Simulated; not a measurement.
**Al2Cu (Khatyrkite): convergence and level of theory in optics**

Aim: to see which settings the spectrum of Al2Cu (Khatyrkite) depends on, and what each costs.

Program: an electronic-structure code. Level of theory: DFT, PBE, plane-wave PAW, default files, scalar-relativistic, independent-particle optical response without local fields. Results are calculated unless marked as measured.

Report form: the programs' logs are mostly left out.

### 1. The starting structure

Symmetry: I4/mcm, No. 140, tetragonal system. Conventional cell: a = 6.067 Å, b = 6.067 Å, c = 4.877 Å, α = 90.00°, β = 90.00°, γ = 90.00°. Nearest to Cu lie 2 Cu at 2.44 Å and 8 Al at 2.59 Å. Nearest to Al lie 4 Cu at 2.59 Å and 1 Al at 2.71 Å. Farther neighbours are not listed.

### 2. Spectrum

With the density converged, the vertical transitions are summed over the zone.

input.yaml reads:

```yaml
crystal:
  lattice:
    - [-3.0335, 3.0335, 2.4385]
    - [3.0335, -3.0335, 2.4385]
    - [3.0335, 3.0335, -2.4385]
  atoms:
    - { symbol: Cu, position: [0.25, 0.25, 0.0] }
    - { symbol: Cu, position: [0.75, 0.75, 0.0] }
    - { symbol: Al, position: [0.3419, 0.1581, 0.5] }
    - { symbol: Al, position: [0.8419, 0.3419, 0.1838] }
    - { symbol: Al, position: [0.6581, 0.8419, 0.5] }
    - { symbol: Al, position: [0.1581, 0.6581, 0.8162] }
kpoints:
  mp_grid: { grid: [6, 6, 6] }
scf:
  occupations: { method: fermi_dirac, width: 0.05 }
hamiltonian:
  xc: pbe
  pseudopotentials: { kind: paw }
output:
  optics:
    e_range: [0, 20]
    de: 0.05
    sigma: 0.15
    drude_damping: 0.03
    nscf_kmesh: { grid: [6, 6, 6] }
    bands: { spectra_wanted_up_to: 20 }
```

The run is started by

```bash
$ dft run input.yaml --threads 4 --pin off --max-ram 8192MiB --backend cpu --events-out ev --progress --plain --runs-dir out
```

It took 53 s on 4 threads of AMD EPYC 9R14 (Zen 4), shared host; peak memory 1.5 GiB; 3.4 min of CPU time.

This step gave:

| Quantity | Value |
| --- | --- |
| main peak of the optical conductivity above 1 eV, first axis | 2.063 eV |
| centre of weight of the strongest loss peak in the window | 16.40 eV |
| Drude plasma energy, first axis | 8.577 eV |
| bands summed | 80 |
| spectra valid up to | 29.54 eV |
| program's estimate of the k-sum error in Im epsilon | 0.23 % |
| electrons in the f-sum | 21.42 |

The Im ε has structure finer than the step of the table below, so its rows give means over 1 eV, whole bins alone (the curve runs from 0.3 to 20 eV). Peaks (eV: height): E ∥ x or y 2.0: 48.6; E ∥ z 1.6: 40.4.

Table of Im ε by photon energy; means over each step:

```tsv
photon energy (eV)	E ∥ x or y	E ∥ z
1	26.5	31.9
2	37.5	23.3
3	13.8	11.5
4	5.75	6.27
5	3.67	3.66
6	2.38	2.46
7	1.73	1.64
8	1.35	1.45
9	1.14	1.08
10	0.935	0.944
11	0.809	0.815
12	0.633	0.707
13	0.529	0.607
14	0.460	0.483
15	0.396	0.422
16	0.346	0.407
17	0.328	0.330
18	0.277	0.288
19	0.223	0.239
```

### 3. Functional LDA

Another local or semilocal functional on the same cell shows how much of the result is the choice of functional.

This step: DFT, LDA, plane-wave PAW, default files, scalar-relativistic, independent-particle optical response without local fields.

Edit input.yaml of step 2 so:

```diff
@@ -17,3 +17,3 @@
 hamiltonian:
-  xc: pbe
+  xc: lda
   pseudopotentials: { kind: paw }
```

Run time: 28 s. Hardware: 4 threads; peak memory 1.5 GiB; 1.8 min of CPU time.

Numbers from this step:

| Quantity | Value |
| --- | --- |
| main peak of the optical conductivity above 1 eV, first axis | 2.044 eV |
| centre of weight of the strongest loss peak in the window | 16.33 eV |
| Drude plasma energy, first axis | 8.680 eV |
| spectra valid up to | 29.49 eV |
| program's estimate of the k-sum error in Im epsilon | 0.32 % |
| electrons in the f-sum | 21.35 |

The runs together, line E ∥ x or y. Table of Im ε, E ∥ x or y by photon energy; read off at these points:

```tsv
photon energy (eV)	base run	functional LDA
0.5	61.2	58.4
1.0	23.1	22.8
1.5	20.4	20.3
2.0	48.6	50.0
2.5	23.2	23.4
3.0	12.8	12.3
3.5	8.05	7.74
4.0	5.39	5.08
4.5	4.77	4.58
5.0	3.61	3.50
5.5	2.81	2.74
6.0	2.35	2.29
6.5	2.04	1.99
7.0	1.72	1.70
7.5	1.47	1.45
8.0	1.32	1.30
8.5	1.30	1.30
9.0	1.12	1.11
9.5	1.01	1.00
10.0	0.932	0.918
10.5	0.883	0.876
11.0	0.813	0.805
11.5	0.734	0.724
12.0	0.632	0.626
12.5	0.535	0.525
13.0	0.546	0.542
13.5	0.492	0.487
14.0	0.465	0.463
14.5	0.426	0.423
15.0	0.394	0.388
15.5	0.366	0.360
16.0	0.340	0.335
16.5	0.347	0.345
17.0	0.327	0.324
17.5	0.307	0.306
18.0	0.275	0.275
18.5	0.246	0.245
19.0	0.226	0.224
19.5	0.198	0.200
20.0	0.193	0.195
```

The conductivity's main peak above 1 eV goes from 2.06 to 2.04 eV, the Drude plasma energy along the first axis goes from 8.58 to 8.68 eV and the centre of weight of the strongest loss peak goes from 16.4 to 16.3 eV, in 53 % of the base run's time.

### 4. Functional r2SCAN

Against step 2, at the same geometry, the functional and the cutoff change.

One rung up from the GGA: a meta-GGA.

This step: DFT, r2SCAN, plane-wave PAW, default files, scalar-relativistic, independent-particle optical response without local fields.

Edit input.yaml of step 3 so:

```diff
@@ -17,3 +17,3 @@
 hamiltonian:
-  xc: lda
+  xc: r2scan
   pseudopotentials: { kind: paw }
```

Total energies of two functionals don't compare. The cutoff isn't typed and follows the default for these files.

It took 41 s on 4 threads; peak memory 1.8 GiB; 2.6 min of CPU time.

Read-outs, printed or worked out from the files:

* main peak of the optical conductivity above 1 eV, first axis: 2.243 eV
* Drude plasma energy, first axis: 8.556 eV
* bands summed: 81
* spectra valid up to: 31.54 eV
* program's estimate of the k-sum error in Im epsilon: 0.24 %
* electrons in the f-sum: 22.84

The Im ε, E ∥ x or y has structure finer than the step of the table below, so its rows give means over 1 eV, whole bins alone (the curve runs from 0.3 to 20 eV). Peaks (eV: height): base run 2.0: 48.6; functional r2SCAN 2.1: 43.3.

The runs together, line E ∥ x or y. The Im ε, E ∥ x or y by photon energy; means over each step:

```tsv
photon energy (eV)	base run	functional r2SCAN
1	26.5	27.4
2	37.5	33.8
3	13.8	16.4
4	5.75	6.96
5	3.67	4.22
6	2.38	2.63
7	1.73	1.91
8	1.35	1.39
9	1.14	1.19
10	0.935	0.993
11	0.809	0.862
12	0.633	0.742
13	0.529	0.573
14	0.460	0.500
15	0.396	0.435
16	0.346	0.379
17	0.328	0.335
18	0.277	0.320
19	0.223	0.269
```

The conductivity's main peak above 1 eV goes from 2.06 to 2.24 eV and the Drude plasma energy along the first axis goes from 8.58 to 8.56 eV, in 78 % of the base run's time.

### 5. Cost and result

Times are for 4 threads of AMD EPYC 9R14 (Zen 4), shared host. The series side by side:

```tsv
no.	run	main peak of the optical conductivity above 1 eV, first axis (eV)	Drude plasma energy, first axis (eV)	time	memory (GiB)
1	spectrum	2.063	8.577	53 s	1.5
2	functional LDA	2.044	8.680	28 s	1.5
3	functional r2SCAN	2.243	8.556	41 s	1.8
```

### 6. Summary of results

```yaml
main_peak_of_the_optical_conductivity_above_1_ev_first_axis: 2.06 eV
drude_plasma_energy_first_axis: 8.58 eV
centre_of_weight_of_the_strongest_loss_peak_in_the_window_first_axis: 16.4 eV
```

The Drude plasma energy along the first axis moves most in “functional LDA” (+1 %). It changes by under 1 % in “functional r2SCAN”. Along x the bare Drude plasma energy is 8.6 eV; Re ε first rises through zero at 1.58 eV, far lower, because interband transitions screen the carriers. Im ε is 25 there, so the loss peak at that energy is weak. In the base run ε includes the program's bounded estimate of what the bands above those summed add. The carriers' damping of 0.03 eV is typed, not computed; at 0.8 eV the carriers give 14 % of Im ε along the first axis; the rest comes from the sum over bands, which at low energy also holds close bands and the noise of the mesh. The Fermi-Dirac width of 0.05 eV acts as an electron temperature of 580 K in the carriers' term.

[Logs are printed without paths, hosts, clocks, repeated set-up lines and the standing remarks that a program may print on its own settings, such as how far it seeks lower states.]

[Hosts, paths, dates, database ids (printed as entryN), source tags and the programs' standing remarks are cut or masked in the printed files.]
